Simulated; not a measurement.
## GeS (Pnma): the PBE gap against the k mesh of the density

Wanted: the cheapest k mesh of the density that holds the PBE gap of GeS (Pnma).

Program: an electronic-structure code. Level of theory: DFT, PBE, plane waves, PAW. Results are calculated unless marked as measured.

This is a report of a sequence of runs, with most program output left out.

## (1) Starting point

The structure is orthorhombic, space group Pnma (No. 62). The conventional cell has a = 10.481 Å, b = 3.646 Å, c = 4.299 Å, α = 90.00°, β = 90.00°, γ = 90.00°. Ge has 3 S at 2.44 to 2.45 Å nearest. S has 3 Ge at 2.44 to 2.45 Å nearest. Farther neighbours and most contacts between anions are not listed.

The cell and positions come from the Crystallography Open Database and are kept as given unless a step says otherwise. The default PAW set here is soft_2. Its files were made with PBE.

## (2) k mesh of the density: 1×2×2

File input.yaml:

```yaml
crystal:
  lattice:
    - [10.481, 0.0, 0.0]
    - [0.0, 3.646, 0.0]
    - [0.0, 0.0, 4.299]
  atoms:
    - { symbol: Ge, position: [0.1221, 0.25, 0.1277] }
    - { symbol: Ge, position: [0.3779, 0.75, 0.6277] }
    - { symbol: Ge, position: [0.6221, 0.25, 0.3723] }
    - { symbol: Ge, position: [0.8779, 0.75, 0.8723] }
    - { symbol: S, position: [0.8495, 0.25, 0.5023] }
    - { symbol: S, position: [0.6505, 0.75, 0.0023] }
    - { symbol: S, position: [0.3495, 0.25, 0.9977] }
    - { symbol: S, position: [0.1505, 0.75, 0.4977] }
kpoints:
  mp_grid: { grid: [1, 2, 2] }
  band_path:
    path:
      - [0.0, 0.0, 0.0]
      - [0.5, 0.0, 0.0]
      - [0.5, 0.5, 0.0]
      - [0.0, 0.5, 0.0]
      - [0.0, 0.0, 0.5]
      - [0.5, 0.0, 0.5]
      - [0.5, 0.5, 0.5]
      - [0.0, 0.5, 0.5]
      - [0.0, 0.0, 0.3]
    npoints: 1
hamiltonian:
  xc: pbe
scf:
  occupations: { method: fixed }
  n_extra_bands: 6
output:
  eigenvalues: true
```

On the command line:

```
$ dft run input.yaml --threads 3 --pin off --max-ram 92160MiB --backend cuda --events-out ev --progress --plain --runs-dir out --devices 1 --max-vram 13GiB
```

The job ended after 4.6 s (1 × NVIDIA H100 80GB HBM3 (shared by 6 runs) with 3 threads of AMD EPYC 7R13 (Zen 3), shared host; peak memory 0.92 GiB).

This step gave:

| Item | Value |
| --- | --- |
| gap | 1.070 eV |
| valence top at | Γ |
| conduction bottom at | Γ |
| least direct gap | 1.070 eV |

The gap is direct, at Γ.

## (3) k mesh of the density: 2×4×4

input.yaml: that of step 2 with these lines changed.

```diff
@@ -15,3 +15,3 @@
 kpoints:
-  mp_grid: { grid: [1, 2, 2] }
+  mp_grid: { grid: [2, 4, 4] }
   band_path:
```

The job ended after 3.9 s (1 × NVIDIA H100 80GB HBM3 (shared by 6 runs) with 3 threads; peak memory 0.91 GiB; 4.4 s of CPU time).

This step gave:

| Property | Result |
| --- | --- |
| gap | 1.123 eV |
| valence top at | k = (0.000, 0.000, 0.300) |
| conduction bottom at | Γ |
| least direct gap | 1.127 eV |

The gap is 1.123 eV, +0.053 eV from the run before at this level.

## (4) k mesh of the density: 2×6×6 (the default)

input.yaml, the sections that differ from step 3:

```yaml
kpoints:
  mp_grid: { grid: [2, 6, 6] }
  band_path:
    path:
      - [[0.0, 0.0, 0.0], [0.5, 0.0, 0.0], [0.5, 0.5, 0.0], [0.0, 0.5, 0.0], [0.0, 0.0, 0.0], [0.0, 0.0, 0.5], [0.5, 0.0, 0.5], [0.5, 0.5, 0.5], [0.0, 0.5, 0.5], [0.0, 0.0, 0.5]]
      - [[0.5, 0.0, 0.0], [0.5, 0.0, 0.5]]
      - [[0.0, 0.5, 0.0], [0.0, 0.5, 0.5]]
      - [[0.5, 0.5, 0.0], [0.5, 0.5, 0.5]]
    npoints: 10
scf:
  occupations: { method: fermi_dirac, width: 0.02 }
  n_extra_bands: 6
output:
  eigenvalues: true
  write_density: true
  write_potential: true
  elf: true
  volumetric_format: npy
# crystal, hamiltonian: as in step 3
```

Elapsed: 11 s, on 1 × NVIDIA H100 80GB HBM3 (shared by 6 runs) with 3 threads; peak memory 1 GiB.

This step gave:

- gap: 1.123 eV
- valence top at: k = (0.000, 0.000, 0.300)
- conduction bottom at: Γ
- least direct gap: 1.126 eV

The gap is 1.123 eV, as in the run before at this level.

## (5) k mesh of the density: 4×10×8

input.yaml, the sections that differ from step 4:

```yaml
kpoints:
  mp_grid: { grid: [4, 10, 8] }
  band_path:
    path:
      - [0.0, 0.0, 0.0]
      - [0.5, 0.0, 0.0]
      - [0.5, 0.5, 0.0]
      - [0.0, 0.5, 0.0]
      - [0.0, 0.0, 0.5]
      - [0.5, 0.0, 0.5]
      - [0.5, 0.5, 0.5]
      - [0.0, 0.5, 0.5]
      - [0.0, 0.0, 0.3]
    npoints: 1
scf:
  occupations: { method: fixed }
  n_extra_bands: 6
output:
  eigenvalues: true
# crystal, hamiltonian: as in step 4
```

Elapsed: 9.3 s, on 1 × NVIDIA H100 80GB HBM3 (shared by 6 runs) with 3 threads; peak memory 0.93 GiB.

This step gave:

```yaml
gap: 1.125 eV
valence_top_at: k = (0.000, 0.000, 0.300)
conduction_bottom_at: Γ
least_direct_gap: 1.129 eV
```

The gap is 1.125 eV, +0.002 eV from the run before at this level.

## (6) The series

Differences are against the last row; a negative gap means that bands overlap, and a run with a band path holds that path's time. Times are wall times on 1 × NVIDIA H100 80GB HBM3 (shared by 6 runs) with 3 threads of AMD EPYC 7R13 (Zen 3), shared host, good to a factor of about two.

| k mesh of the density | gap (eV) | direct gap (eV) | gap error (eV) | energy error (meV/atom) | irreducible k | time |
| --- | --- | --- | --- | --- | --- | --- |
| 1×2×2 | 1.070 | 1.070 | −0.055 | +152.9 | 4 | 4.6 s |
| 2×4×4 | 1.123 | 1.127 | −0.002 | +0.4 | 18 | 3.9 s |
| 2×6×6 | 1.123 | 1.126 | −0.002 | +2.6 | 32 | 11 s |
| 4×10×8 | 1.125 | 1.129 | +0.000 | +0.0 | 90 | 9.3 s |

## (7) What came out

```yaml
1x2x2: 1.070 eV
2x4x4: 1.123 eV
2x6x6: 1.123 eV
4x10x8: 1.125 eV
```

In words: The gap holds to 0.02 eV from 2×4×4 on. At 1×2×2 the gap is off by −0.055 eV and the energy by +153 meV/atom. The gap is read over the mesh and added points near the edges, so meshes differ mainly through the density and, for a hybrid, the exchange operator.

[Paths, hosts, dates, memory and timing lines, banners, echoed tables and standing remarks are left out of the program output.]

[Logs are printed without paths, hosts, clocks, repeated set-up lines and the standing remarks that a program may print on its own settings, such as how far it seeks lower states.]

[Runs of the session that timed out or met a known fault of the program may be left out.]

[Cells called generated may have been cut or substituted from an entry of the Crystallography Open Database or the Materials Project.]

[Hosts, paths, dates, database ids (printed as entryN), source tags and the programs' standing remarks are cut or masked in the printed files.]
